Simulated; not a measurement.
# MgF2 (P4_2/mnm): V_F-V_Mg, q = +1, part 2 of 2

How does the lattice of MgF2 (P4_2/mnm) respond to V_F-V_Mg at charge +1, and which states lie at the filling edge? The model is a cell of 72 host atoms with 1 F and 1 Mg taken out.

Plane-wave PAW DFT, PBEsol; relaxation and single points of a defect supercell at fixed charge in a uniform background.

So far: The structure; Relaxing the atoms, PBEsol.

**3. Levels and charges at this geometry**

Level of this step: plane-wave PAW DFT, PBEsol; single point of a charged defect supercell on the structure relaxed with PBEsol; PAW set soft_1.

Defect states can disperse in a cell of this size, so the energy is taken again at a 2×2×2 shifted mesh, on the relaxed structure. This run also reports how far each state near the gap is spread.

The sampling is now a 2×2×2 shifted mesh.

qp1.point/input.yaml reads:

```yaml
crystal:
  checkpoint: "../qp1.relax_smeared.run"
  host: checkpoint
total_charge: 1
basis:
  ecutwfc: 420
  xc_grid: 2
hamiltonian:
  xc: pbesol
  pseudopotentials: { kind: paw, paw: { folder: soft_1 }, xc_functional: pbe }
kpoints:
  mp_grid: { grid: [2, 2, 2], shift: [0.5, 0.5, 0.5] }
scf:
  occupations: { method: fermi_dirac, width: 0.01 }
  max_iter: 60
output:
  forces: true
  eigenvalues: true
  charged_corrections:
    epsilon: [2.03, 2.03, 2.06]
    static_epsilon: [5.73, 5.73, 4.84]
    defect_position: [0.325866, 0.674134, 0.5]
  eigenstates: { localisation: true }
  populations: true
checkpoint:
  read: "../qp1.relax_smeared.run"
  write: "../qp1.point.run"
  compress: false
  write_wavefunctions: false
  write_every: 100000
```

The run is started by

```console
dft run input.yaml --threads 8 --pin off --max-ram 15073MiB --backend cpu --events-out ev --progress --plain --runs-dir out
```

Numbers of over 12 decimals in the logs are rounded to 6 here.

The log of the run:

```text
[...]
crystal.checkpoint: the structure is that of <dir>, a `relax` run, at its step 5: its result, under pbesol at a charge of 1 e; 70 atoms read, 0 with a starting moment; crystal.structure_sha256 for this input is
[...]
Crystal: 70 atoms, lattice volume = 791.292 Å³
Basis set: ecut = 420 eV, 15483 PW (Γ), exchange–correlation on 128×128×128 points (8 copies of the dense FFT grid, shifted against one another)
Bands: 349, of which v1, the nominal top of the filled ones, is band 279 counted from 1 (278 counted from 0)
Symmetry: 1 space group operations
[...]
k-points: 4 of 8 (time reversal used)
[...]
Stability of the state it starts from, as read at its close in the unpolarized treatment: not read negative (Ritz values of 1 − χ₀K, real part plus size of imaginary part, from 1.1 to 1.1, by its mixing steps under no symmetry)
[...]
iter 1 solved again at ethr=5.99e-6 eV; its pass at ethr=3.10e-3 eV (dr2=3.34e-2 eV) is discarded
[...]
SCF iter  17: F=-81709.423253 eV  HF=-81709.423253 eV  |F-HF|=3.64e-8  |Δ(HF+E_count)|=   1.55e-8  Δρ=2.41e-6  dr2=4.45e-8  ethr=1.79e-11  ⟨swp⟩=2.0  Hψ=3556  notcnv=0
SCF 1 converged in 17 iterations: F = -81709.423253 eV  dr2 = 4.45e-8
[...]
SCF converged after 17 iterations
Free energy (F): -81709.423253 eV
[...]
Internal energy: -81709.409699 eV  (E = F + TS)
E sigma→0 (E₀):  -81709.416476 eV
Entropy (-TS):   -0.013554 eV (-0.194 meV/atom)
Fermi energy:    1.724619 eV
[...]
--- Forces (eV/Å), atoms counted from 1 ---
  atom   1  Mg     0.01638787    -0.00432616     0.01708659
  atom   2  Mg     0.00091696    -0.00071360     0.00041878
  [... 16 atoms left out ...]
  atom  19  Mg     0.00004751     0.00195812    -0.00062252
  [... 2 atoms left out ...]
  atom  22  F      0.00243388    -0.00183531    -0.00567952
  [... 3 atoms left out ...]
  atom  26  F     -0.01507446    -0.00227458     0.00952455
  atom  27  F      0.00377204    -0.01888806    -0.00904894
  atom  28  F     -0.00294425    -0.00039004     0.00250373
  atom  29  Mg     0.00106872     0.00178302    -0.00570843
  [... 1 atom left out ...]
  atom  31  F      0.01713459    -0.00552805     0.01205836
  [... 1 atom left out ...]
  atom  33  F      0.00036335     0.01786705    -0.00915798
  [... 26 atoms left out ...]
  atom  60  Mg    -0.00949740    -0.00516052    -0.00127426
  [... 5 atoms left out ...]
  atom  66  Mg    -0.00291455     0.00664482     0.00220750
  [... 4 atoms left out ...]
  max |Σ_I F_I| component: 2.97e-5 eV/Å
[...]
F Makov-Payne    = n/a  (the rows are of the electrons' constant alone; dft place-levels tells what screens the charge)
[...]
--- Band table (eV) ---
[...]
[... further k-points left out ...]
--- Löwdin populations: 70 sites ---
  site symbol       q [e]
     0     Mg      8.3417
     1     Mg      8.3408
  [... 16 atoms left out ...]
    18     Mg      8.3354
  [... 2 atoms left out ...]
    21      F      7.7522
  [... 3 atoms left out ...]
    25      F      7.6263
    26      F      7.6264
    27      F      7.6010
    28     Mg      8.3354
  [... 1 atom left out ...]
    30      F      7.6265
  [... 1 atom left out ...]
    32      F      7.6261
  [... 26 atoms left out ...]
    59     Mg      8.3234
  [... 5 atoms left out ...]
    65     Mg      8.3234
  [... 4 atoms left out ...]
  spilling = 0.004095 (of n_electrons = 558.000000)
```

Wall time 53 s (8 threads of Arm Neoverse V2, shared host); peak memory 5 GiB; 6.9 min of CPU time.

Under PBEsol at a 2×2×2 shifted mesh the largest force component on this structure is 0.02 eV/Å.

States next to the filling edge at the first k-point, on the run's own zero (eigenstates.tsv). The participation number counts the atoms that a state is spread over, of 70; bands count from 0.

```
spin  band  energy (eV)  occupation  participation  largest share on  share
both   273        1.539        2.00           16.2               F33   0.14
both   274        1.570        2.00           12.3               F27   0.17
both   275        1.607        2.00            9.5               F31   0.17
both   276        1.637        2.00           12.4               F27   0.13
both   277        1.685        1.96            7.7               F28   0.26
both   278        1.702        1.81            7.7               F26   0.20
both   279        1.742        0.29           16.9               F28   0.14
both   280        9.050        0.00           29.4              Mg60   0.09
both   281        9.960        0.00           38.8              Mg60   0.08
both   282       10.588        0.00           55.7               F22   0.03
both   283       10.672        0.00           57.6               F16   0.03
```

Valence electrons by atom (Löwdin), nearest atoms first, with the excess over far atoms of the same element, which can also hold differences between inequivalent host sites (the log counts sites from 0):

```
atom  distance from the centre (Å)  electrons  excess
 F27                          2.36      7.626  -0.133
 F26                          2.36      7.626  -0.133
 F31                          2.37      7.627  -0.133
 F33                          2.37      7.626  -0.134
Mg60                          2.93      8.323  -0.018
Mg66                          2.94      8.323  -0.018
 F28                          3.01      7.601  -0.159
Mg19                          3.18      8.335  -0.006
```

From the caveats of place-levels on the PBEsol run of this state at a 2×2×2 shifted mesh, each cut to its opening words:

- charge +1: it parts from the run at its places by a charge that spreads by about 2.1 Å along one vector (1.6 Å or more is wide), by the spins about the atoms, where the [...]
- charge +1: its displacements don't fall off away from the defect: farther atoms stand 0.038 Å off the host's places

**4. Outcome**

```json
{
 "charge": "+1",
 "total moment": "none, the run has no spin polarisation",
 "energy over the lowest state of this charge, uncorrected": "0.15 eV",
 "energy gained in the first finished relaxation of this state as set up": "1.73 eV, from the randomly displaced start",
 "largest displacement from the ideal sites": "0.19 Å",
 "atoms nearest to the centre": "F 2.36, F 2.36, F 2.37, F 2.37, Mg 2.93, Mg 2.94 Å",
 "states at the filling edge": "filled in part"
}
```

In words: At charge +1 the cell relaxes by 1.73 eV from its start (a figure that depends in part on that start) in its first finished relaxation; after the last one (PBEsol) atoms stand up to 0.19 Å from the ideal sites. place-levels (PBEsol) holds charge +1 at 2 μB (lowest) and 0 μB (0.10 eV over the lowest), and puts (+1/0) at 0.00 eV (with band filling) above the valence top, with a gap of 6.89 eV. Another run of this charge, with another spin or start, lies 0.15 eV lower under PBEsol at a 2×2×2 shifted mesh, a margin that sampling or further relaxation can turn. The energy fell by 1.731 eV from the randomly displaced start; against the sites as typed, F33 ends farthest off, by 0.19 Å, once the mean shift is taken out. Under PBEsol at a 2×2×2 shifted mesh, some levels at the filling edge are filled in part, under a smearing of 0.01 eV. Fixed occupations did not converge here, and a width of 0.01 eV did. Limits: PBEsol makes the gap too small and tends to spread out bound carriers.

[Logs are printed without paths, hosts, clocks, repeated set-up lines and the standing remarks that a program may print on its own settings, such as how far it seeks lower states.]

[Hosts, paths, dates, database ids (printed as entryN), source tags and the programs' standing remarks are cut or masked in the printed files.]

[A defect's name tells the site on which it was built; relaxed atoms can leave that site.]

[For some hosts the program warned that the k-mesh of the response run may be too coarse for force constants and the static dielectric constant; such warnings are not shown here.]
